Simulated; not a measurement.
# La_Ga (−1) in a 72-atom cell of GaN (P6_3mc), part 2 of 2

How does the lattice of GaN (P6_3mc) respond to La_Ga at charge −1, and which states lie at the filling edge? The model is a cell of 72 host atoms with 1 Ga taken out and 1 La put in.

Plane-wave PAW DFT, r2SCAN; relaxation and single points of a defect supercell at fixed charge in a uniform background.

So far: The structure; Relaxing the atoms, r2SCAN.

**3. Levels and charges at this geometry**

Level of this step: plane-wave PAW DFT, r2SCAN; single point of a charged defect supercell on the structure relaxed with r2SCAN; PAW set soft_1.

Defect states can disperse in a cell of this size, so the energy is taken again at a 2×2×2 shifted mesh, on the relaxed structure. This run also reports how far each state near the gap is spread, and the spin density at the nuclei.

The sampling is now a 2×2×2 shifted mesh.

qm1_M1.point/input.yaml reads:

```yaml
crystal:
  checkpoint: "../qm1_M1.relax.run"
  host: checkpoint
total_charge: -1
basis:
  ecutwfc: 500
  xc_grid: 2
hamiltonian:
  xc: r2scan
  pseudopotentials: { kind: paw, paw: { folder: soft_1 } }
kpoints:
  mp_grid: { grid: [2, 2, 2], shift: [0.5, 0.5, 0.5] }
magnetization:
  spin_polarized: true
  initial_magnetization: 1
  spin_locking: { lock_magnetization: hard }
scf:
  occupations: { method: fermi_dirac, width: 0.01 }
  max_iter: 100
output:
  forces: true
  eigenvalues: true
  charged_corrections:
    epsilon: [5.83, 5.83, 6.02]
    static_epsilon: [10.1, 10.1, 11.19]
    defect_position: [0.444444, 0.555556, 0.499553]
  eigenstates: { localisation: true }
  populations: true
  efg: {}
  band_densities: [{ bands: [v1, v1] }, { bands: [c1, c1] }]
  write_density: true
  write_potential: true
  volumetric_format: npy
checkpoint:
  read: "../qm1_M1.relax.run"
  write: "../qm1_M1.point.run"
  compress: false
  write_wavefunctions: false
  write_every: 100000
```

The run is started by

```bash
dft run input.yaml --threads 4 --pin off --max-ram 15073MiB --backend cpu --events-out ev --progress --plain --runs-dir out
```

Numbers of over 12 decimals in the logs are rounded to 6 here.

Output:

```text
[...]
crystal.checkpoint: the structure is that of <dir>, a `relax` run, at its step 6: its result, under r2scan at a charge of -1 e; 72 atoms read, 0 with a starting moment; crystal.structure_sha256 for this input is
La: projections on atomic orbitals take those of the free atom [Kr 4d10] 4f0 5s2 5p6 5d1 6s2, of charge +0.00 (hamiltonian.pseudopotentials.projection_atoms); the dataset's partial waves leave at most 1.9e-5 of an orbital's norm unspanned inside its sphere
La: output.efg is read without spin–orbit coupling, which moves field gradients at and beside such atoms by some per cent and up to a factor of two; PAW files take it under magnetization.noncollinear and magnetization.spin_orbit
[...]
Crystal: 72 atoms, lattice volume = 818.845 Å³
Basis set: ecut = 500 eV, 20899 PW (Γ), exchange–correlation on 144×144×160 points (8 copies of the dense FFT grid, shifted against one another)
Bands: 396, of which v1, the nominal top of the filled ones, is band 324 counted from 1 (323 counted from 0)
Symmetry: 1 space group operations
[...]
k-points: 4 of 8 (time reversal used)
[...]
Stability of the state it starts from, as read at its close in the collinear treatment: not read, because the mixer in use, unlike msr1, does not test its closes by its own steps (another_mixer); its run was given moments
Starting moments: Σ|m| = 1 μB on 72 of 72 sites; this step starts from the density that it was given
[...]
SCF iter  10: F=-152810.570861 eV  HF=-152810.570861 eV  |F-HF|=5.18e-9  |Δ(HF+E_count)|=   1.43e-8  Δρ=1.42e-6 (↑1.38e-6 ↓1.42e-6)  dr2=3.81e-8  dr2_τ=2.04e-10  dr2_m=4.68e-10  M=1.000 μB ∫|m|=1.087 μB  ethr=1.55e-11  ⟨swp⟩=6.9  Hψ=16498  notcnv=0
SCF 1 converged in 10 iterations: F = -152810.570861 eV  dr2 = 3.81e-8
[...]
this state was not tested for a lower state beside it, because the mixer in use, unlike msr1, does not test its closes by its own steps (another_mixer; see scf.mixing.algorithm and scf.lower_state_search)
SCF converged after 10 iterations
Magnetization: 1.0000 μB (324.0000 up, 323.0000 down)
Absolute magnetization: 1.0445 μB (∫|ρ↑−ρ↓|, with the PAW one-centre terms)
[...]
Per-site moments (μB) at R_I (Å): [(0.00175756, 0.799320), (0.00195425, 0.784055), (0.019332, 0.804494), [... 69 left out ...]
Free energy (F): -152810.570861 eV
[...]
Internal energy: -152810.570861 eV  (E = F + TS)
E sigma→0 (E₀):  -152810.570861 eV
Fermi energy:    13.282076 (↑ 13.829175, ↓ 11.441278) eV
[...]
--- Forces (eV/Å), atoms counted from 1 ---
  atom   1  Ga    -0.01864517     0.01372745    -0.00219730
  atom   2  Ga     0.01629736     0.01718543     0.00478823
  [... 7 atoms left out ...]
  atom  10  Ga    -0.04894570    -0.01219911     0.02193300
  atom  11  N      0.05507116    -0.07679546     0.07954244
  [... 14 atoms left out ...]
  atom  26  Ga     0.02964620    -0.00529542    -0.00575514
  [... 7 atoms left out ...]
  atom  34  La    -0.07594065     0.13952398    -0.11325471
  atom  35  N      0.02006259    -0.03324089    -0.00847501
  atom  36  N     -0.00986994     0.01125862     0.03339093
  [... 3 atoms left out ...]
  atom  40  N     -0.01170216    -0.01540755     0.02732830
  [... 1 atom left out ...]
  atom  42  Ga     0.00192897     0.04768731     0.02096298
  atom  43  N      0.07228786    -0.06403473     0.07145803
  [... 29 atoms left out ...]
  max |Σ_I F_I| component: 8.12e-4 eV/Å
--- PAW observables at the nuclei: V_zz in 10²¹ V/m², potentials from the cell's mean, atoms counted from 1 ---
  [... 2 lines on atoms farther from the defect left out ...]
  atom   2  Ga V_zz =    +3.261398   η = 0.5679   by run symmetry: allowed
            electrostatic potential = -4135.732967 V   contact ρ = 191346.199636 e/Å³   contact ρ_s (e/Å³): all electrons +0.662488, valence +0.652991
  [... 14 lines on atoms farther from the defect left out ...]
  atom  10  Ga V_zz =    +3.197494   η = 0.5467   by run symmetry: allowed
[...]
atom  11  N  V_zz =    -5.796287   η = 0.0132   by run symmetry: allowed
[...]
atom  26  Ga V_zz =    +3.205989   η = 0.6258   by run symmetry: allowed
[...]
atom  34  La V_zz =    -7.143064   η = 0.2514   by run symmetry: allowed
[...]
atom  35  N  V_zz =    -5.788221   η = 0.0224   by run symmetry: allowed
[...]
atom  36  N  V_zz =    +0.094226   η = 0.2713   by run symmetry: allowed
[...]
atom  40  N  V_zz =    -6.098738   η = 0.0180   by run symmetry: allowed
[...]
atom  42  Ga V_zz =    +3.189513   η = 0.5261   by run symmetry: allowed
[...]
atom  43  N  V_zz =    -5.744504   η = 0.0148   by run symmetry: allowed
[...]
F Makov-Payne    = n/a  (the rows are of the electrons' constant alone; dft place-levels tells what screens the charge)
[...]
--- Band table (eV; the first three rows and the last of 8) ---
[...]
[... further k-points left out ...]
--- Löwdin populations: 72 sites ---
  site symbol       q [e]    m [muB]
     0     Ga     12.1646     0.0093
     1     Ga     12.1800     0.0113
  [... 7 atoms left out ...]
     9     Ga     12.1789     0.0115
    10      N      5.7510     0.0099
  [... 14 atoms left out ...]
    25     Ga     12.1785     0.0097
  [... 7 atoms left out ...]
    33     La     10.4167     0.0763
    34      N      5.7491     0.0090
    35      N      5.8220     0.0216
  [... 3 atoms left out ...]
    39      N      5.7640     0.0105
  [... 1 atom left out ...]
    41     Ga     12.1788     0.0114
    42      N      5.7533     0.0100
  [... 29 atoms left out ...]
  spilling = 0.001780 (of n_electrons = 647.000000)
--- Band densities, each state counted as filled ---
  window                                       electrons  max residual (eV)  cut levels
  bands: [v1, v1]                    1.000000 + 1.000000             1.8e-4           0
  bands: [c1, c1]                    1.000000 + 1.000000             2.3e-4           0
```

Wall time 7.6 min (4 threads of Arm Neoverse V1, shared host); peak memory 8.1 GiB; 28 min of CPU time.

In the SCF lines HF is the Harris–Foulkes energy and dr2 the Hartree energy of the density residual, in eV; the loop may stop once dr2 is under the threshold and the program's other checks hold. Hψ counts applications of the Hamiltonian.

Under r2SCAN at a 2×2×2 shifted mesh the largest force component on this structure is 0.14 eV/Å, so it isn't at rest in these settings.

States next to the filling edge at the first k-point, on the run's own zero (eigenstates.tsv). The participation number counts the atoms that a state is spread over, of 72; bands count from 0.

```csv
spin,band,energy (eV),occupation,participation,largest share on,share
down,317,9.287,1.00,35.5,N11,0.07
down,318,9.399,1.00,43.4,N40,0.05
down,319,9.457,1.00,33.5,N35,0.07
down,320,9.540,1.00,12.9,N40,0.20
down,321,9.809,1.00,11.4,N40,0.16
down,322,9.871,1.00,9.7,N11,0.19
down,323,13.614,0.00,62.8,La34,0.04
down,324,14.291,0.00,31.0,La34,0.13
down,325,14.326,0.00,37.4,La34,0.11
down,326,14.557,0.00,35.6,La34,0.13
down,327,14.592,0.00,33.7,La34,0.13
up,318,9.374,1.00,43.7,N43,0.04
up,319,9.432,1.00,33.1,N35,0.08
up,320,9.516,1.00,12.6,N40,0.21
up,321,9.787,1.00,11.3,N40,0.16
up,322,9.849,1.00,9.6,N11,0.19
up,323,13.552,1.00,61.3,La34,0.05
up,324,14.226,0.00,29.3,La34,0.14
up,325,14.268,0.00,37.6,La34,0.11
up,326,14.508,0.00,34.8,La34,0.13
up,327,14.543,0.00,34.8,La34,0.13
up,328,14.646,0.00,31.5,La34,0.14
```

Valence electrons by atom (Löwdin), nearest atoms first, with the excess over far atoms of the same element, which can also hold differences between inequivalent host sites (the log counts sites from 0):

| atom | distance from the centre (Å) | electrons | excess |
| --- | --- | --- | --- |
| La34 | 0.03 | 10.417 | - |
| N43 | 2.26 | 5.753 | -0.077 |
| N11 | 2.27 | 5.751 | -0.080 |
| N35 | 2.27 | 5.749 | -0.081 |
| N40 | 2.33 | 5.764 | -0.067 |
| N36 | 3.18 | 5.822 | -0.009 |
| Ga2 | 3.23 | 12.180 | 0.018 |
| Ga42 | 3.23 | 12.179 | 0.017 |

The atoms' spheres hold 0.58 of the 1 μB, none over 0.03 μB.

Isotropic hyperfine couplings from the contact spin densities (Fermi contact term with core polarisation, no dipolar part), the largest:

```csv
atom,isotope,distance from the centre (Å),contact spin density (e/Å³),A (MHz)
La34,139La,0.03,2.09,197.1
Ga18,69Ga,5.51,1.05,167.2
Ga29,69Ga,5.50,0.883,140.7
Ga61,69Ga,5.50,0.868,138.3
Ga53,69Ga,5.51,0.857,136.7
Ga37,69Ga,3.28,0.780,124.3
Ga38,69Ga,5.18,0.775,123.5
Ga13,69Ga,3.28,0.750,119.6
Ga45,69Ga,3.28,0.750,119.5
Ga21,69Ga,4.50,0.689,109.9
```

Spin density in the ac plane at fractional y = 0.556, through the centre, with atoms of Ga and N and La within 0.45 Å of it.

Values in units of 1e-2 e/Å³, 13 rows by 16 columns, each cell a mean:
```
 0.0  0.0  0.0  0.0  0.0  0.0  0.0  0.0  0.0  0.0  0.0  0.0  0.0  0.1  0.0  0.0
 0.0  0.1  0.1  0.0  0.0  0.0  0.0  0.0  0.0  0.0  0.0  0.1  0.1  0.1  0.0  0.0
 0.1  0.0  0.0  0.1  0.1  0.0  0.2  0.4  0.0  0.1  0.1  0.0  0.0  0.1  0.2  0.3
 0.1  1.0  1.2  0.1  0.1  0.0  0.5  1.0  0.1  0.1  0.1  0.4  1.4  0.5  0.1  0.2
 0.1  1.0  1.1  0.1  0.2  0.1  0.1  0.2  0.0  0.1  0.1  0.3  1.3  0.4  0.0  0.1
 0.1  0.0  0.1  0.3  0.3  0.2  0.4  1.3  0.0  0.2  0.3  0.2  0.0  0.1  0.1  0.1
 0.0 -0.3 -0.1  0.3  0.1  0.1  0.9  1.9  0.3  0.1  0.1  0.2 -0.3  0.0  0.0  0.0
 0.0  0.1  0.1  0.0  0.0  0.0  0.1  0.3  0.0  0.0  0.0  0.1  0.1  0.0  0.0  0.0
 0.1  0.0  0.0  0.1  0.1  0.1  0.1  0.1  0.1  0.1  0.1  0.1  0.0  0.0  0.1  0.1
 0.0  0.2  0.2  0.1  0.2  0.1  0.3  0.6  0.1  0.2  0.2  0.0  0.3  0.1  0.1  0.1
 0.1  1.2  1.0  0.0  0.1  0.0  1.0  1.9  0.3  0.0  0.0  0.3  1.4  0.6  0.0  0.0
 0.0  0.1  0.1  0.0  0.1  0.1  0.1  0.2  0.1  0.1  0.1  0.0  0.2  0.1  0.1  0.1
 0.1 -0.1  0.0  0.1  0.0  0.1  0.1 -0.2  0.2  0.1  0.0  0.1 -0.2  0.1  0.1  0.1
```
Columns run along a (9.5 Å), rows up along c (10.4 Å). Atoms in or near the plane, at fractional coordinates: Ga at (0.11, 0.50), N at (0.11, 0.19), Ga at (0.11, 0.00), N at (0.11, 0.69), La at (0.44, 0.50), N at (0.44, 0.19), Ga at (0.44, 0.00), N at (0.44, 0.72), Ga at (0.78, 0.50), N at (0.78, 0.19), Ga at (0.78, 0.00), N at (0.78, 0.69).

Electrostatic potential energy in the ac plane at fractional y = 0.556, through the centre, with atoms of Ga and N and La within 0.45 Å of it. With pseudopotentials it is smooth inside the atoms' cores, unlike the true potential.

Ten even steps from '0' (-32 eV) to '9' (38 eV), each cell a mean:
```
569974566558974566558975566
555545666555545666555545666
665556666665556666665556666
666666666666666666666666666
566665555565566555566666555
555555544541125544555555544
541025555530015555541025545
630015656652135656630015555
653246666655556666653246666
655456666543235566655455666
556755565410002556546764566
479984565302411456559995566
569974565311201456558985566
555545666531124566555555566
665556666555455666665556666
666666666666666666666666666
566666555666666555666666555
555555545555455544565555544
541025545540015555541025545
530015555630015555530015555
652246666653246666653235666
654456666655455666655455666
556755666556755566556754566
469985566469985566569985566
```
Columns run along a (9.5 Å; values clipped at the 3rd and 97th percentile), rows up along c (10.4 Å). Atoms in or near the plane, at fractional coordinates: Ga at (0.11, 0.50), N at (0.11, 0.19), Ga at (0.11, 0.00), N at (0.11, 0.69), La at (0.44, 0.50), N at (0.44, 0.19), Ga at (0.44, 0.00), N at (0.44, 0.72), Ga at (0.78, 0.50), N at (0.78, 0.19), Ga at (0.78, 0.00), N at (0.78, 0.69).

Valence density in the ac plane at fractional y = 0.556, through the centre, with atoms of Ga and N and La within 0.45 Å of it. It is the smooth field of the valence electrons, not physical close to the nuclei.

Ten steps, logarithmic in the rise over the least value, from '_' (0 e/Å³) to '@' (31 e/Å³), each cell a mean:
```
..==##%%++::........--##%%++::........--##%%**::......
....::::..............::::..............::--::........
__________________________________________________....
______________________________________________________
__________________....::::::..________________________
....::::::..........--======::..........::::::........
..--==++==::......::--++++==::........--======::......
..--++++==::..____..::====--::______..--++++==::..____
..::--==--..________..::::....______..::--==--..______
__..::::..__________..::::::..________..::::::..______
__::==++--..______::--------::..______..==++--..______
..++@@@@**::____..::--====----..____..--%%@@##--..__..
..==##%%++::......::----==----........--##%%**::......
....::--::..........::------::..........::--::........
______________________......______________________....
______________________________________________________
______________________________________________________
....::::::............::--::............::::::........
..--======::........--==++==::........--======::......
..--++++==::..____..--++++==::..____..--++++==::..____
..::====--..______..::--==--..______..::--==--::______
__..::::::__________..::::..__________..::::::..______
__::==++--..________::==++--..________::==++--..______
..==@@@@**::........==%%@@**::........==%%@@##::..____
```
Columns run along a (9.5 Å), rows up along c (10.4 Å). Atoms in or near the plane, at fractional coordinates: Ga at (0.11, 0.50), N at (0.11, 0.19), Ga at (0.11, 0.00), N at (0.11, 0.69), La at (0.44, 0.50), N at (0.44, 0.19), Ga at (0.44, 0.00), N at (0.44, 0.72), Ga at (0.78, 0.50), N at (0.78, 0.19), Ga at (0.78, 0.00), N at (0.78, 0.69).

From the caveats of place-levels on the r2SCAN run of this state at a 2×2×2 shifted mesh, each cut to its opening words:

- charge −1 (1 μB): it parts from the run at its places by a charge that spreads by about 3.1 Å along one vector (1.4 Å or more is wide), by its potential at epsilon [5.83, 5.83, [...]
- charge −1 (1 μB): a band-filling correction moves a carrier to the host's band edge, which changes its energy by -1.255 eV
- charge −1 (1 μB): its displacements don't fall off away from the defect: farther atoms stand 0.022 Å off the host's places
- charge −1 (1 μB): its moments are held at its close (magnetization.spin_locking), by a field of 0.272 eV a Bohr magneton, and its energy and levels are of the state that this [...]
- charge −1 (1 μB): flagged: stability check not made

**4. Summary of results**

```json
{"charge": "−1", "total moment": "1.00 μB, locked in the input", "energy gained in the first finished relaxation of this state as set up": "7.82 eV, from the randomly displaced start", "largest displacement from the ideal sites": "0.38 Å", "neighbours of La34": "N 2.27, N 2.28, N 2.28, N 2.31, N 3.21, Ga 3.22, Ga 3.22, Ga 3.22, Ga 3.24, Ga 3.24, Ga 3.24, Ga 3.25, Ga 3.26, Ga 3.27 Å", "move of La34 off its site": "0.04 Å", "states at the filling edge": "highest filled above lowest empty"}
```

What this shows: At charge −1 the cell relaxes by 7.82 eV from its start (a figure that depends in part on that start) in its first finished relaxation; after the last one (r2SCAN) atoms stand up to 0.38 Å from the ideal sites. place-levels (r2SCAN) holds charge −1 at 1 μB, and puts (0/−1) at 2.37 eV (with band filling) above the valence top, with a gap of 2.35 eV. The energy fell by 7.821 eV from the randomly displaced start; against the sites as typed, N40 ends farthest off, by 0.38 Å, once the mean shift is taken out. Against a neutral run at the same places, place-levels reads the difference in charge as wide (3.05 Å where it is widest against the cell, wide from 1.43 Å); the carrier so read can be that of either run. Under r2SCAN at a 2×2×2 shifted mesh, the highest filled level lies above the lowest empty one, over k-points or spin channels, under a smearing of 0.01 eV. Under r2SCAN at a 2×2×2 shifted mesh, the place-levels run that reads this state adds a band-filling term of -1.25 eV, which it does where it finds carriers beyond a band edge of the host. Under r2SCAN the spin or a carrier reads as spread out; as far as it is, those hyperfine couplings shrink as the cell grows and aren't those of a centre alone. What this leaves open: r2SCAN makes the gap too small and tends to spread out bound carriers; spin–orbit coupling, which can matter with heavy atoms, is left out; force components of up to 0.14 eV/Å remain in a run at the final settings.

[Logs are printed without paths, hosts, clocks, repeated set-up lines and the standing remarks that a program may print on its own settings, such as how far it seeks lower states.]

[Hosts, paths, dates, database ids (printed as entryN), source tags and the programs' standing remarks are cut or masked in the printed files.]

[A defect's name tells the site on which it was built; relaxed atoms can leave that site.]

[For some hosts the program warned that the k-mesh of the response run may be too coarse for force constants and the static dielectric constant; such warnings are not shown here.]
